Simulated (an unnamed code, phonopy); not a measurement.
Records of electronic-structure calculations.

### SrCl2 (Fm-3m): a volume series of phonon spectra

Symmetry: Fm-3m, No. 225, cubic system. Conventional cell: a = 7.041 Å, b = 7.041 Å, c = 7.041 Å, α = 90.00°, β = 90.00°, γ = 90.00°. Sr has 8 Cl at 3.05 Å nearest. Nearest to Cl lie 4 Sr at 3.05 Å. Farther neighbours and most contacts between anions are not listed.

```xyz
3
Lattice="0.0000 3.5205 3.5205 3.5205 0.0000 3.5205 3.5205 3.5205 0.0000" Properties=species:S:1:pos:R:3 pbc="T T T"
Sr    0.0000    0.0000    0.0000
Cl    1.7602    1.7602    1.7602
Cl    5.2807    5.2807    5.2807
```

```yaml
method: DFT PBE, scalar-relativistic, plane waves, PAW
program: the unnamed code and phonopy 4.10.0
settings_of_one_run: cutoff 420 eV, 6×6×6 k-mesh, fixed occupations, 2×2×2 q-mesh
cost: 14 runs, 2.1 min in all on 4 threads of Arm Neoverse V1, shared host (the runs of this entry)
notes: The program’s warnings: phonon interpolation lacks quadrupole term.
volume_expansion_coefficient_at_300_k: 102.2 1e-6/K
isothermal_bulk_modulus_at_300_k: 27.84 GPa
c_p_at_300_k: 25.79 J/mol-atom/K
grueneisen_parameter_at_300_k: 2.12
mean_mode_grueneisen_parameter_at_300_k: 1.96
```

Near room temperature SrCl2 expands by 102 × 10⁻⁶/K in volume by PBE, with C_P = 25.8 J/(mol K) per mole of atoms and B_T = 27.8 GPa. The table stops at 375 K because beyond it the fitted volume comes within 1 % of the largest computed cell, where the fit loses its support.

[Logs are printed without paths, hosts, clocks, repeated set-up lines and the standing remarks that a program may print on its own settings, such as how far it seeks lower states.]

[Hosts, paths, dates, database ids (printed as entryN), source tags and the programs' standing remarks are cut or masked in the printed files.]

[A step with changed settings may run another functional than the one named; its input shows which.]
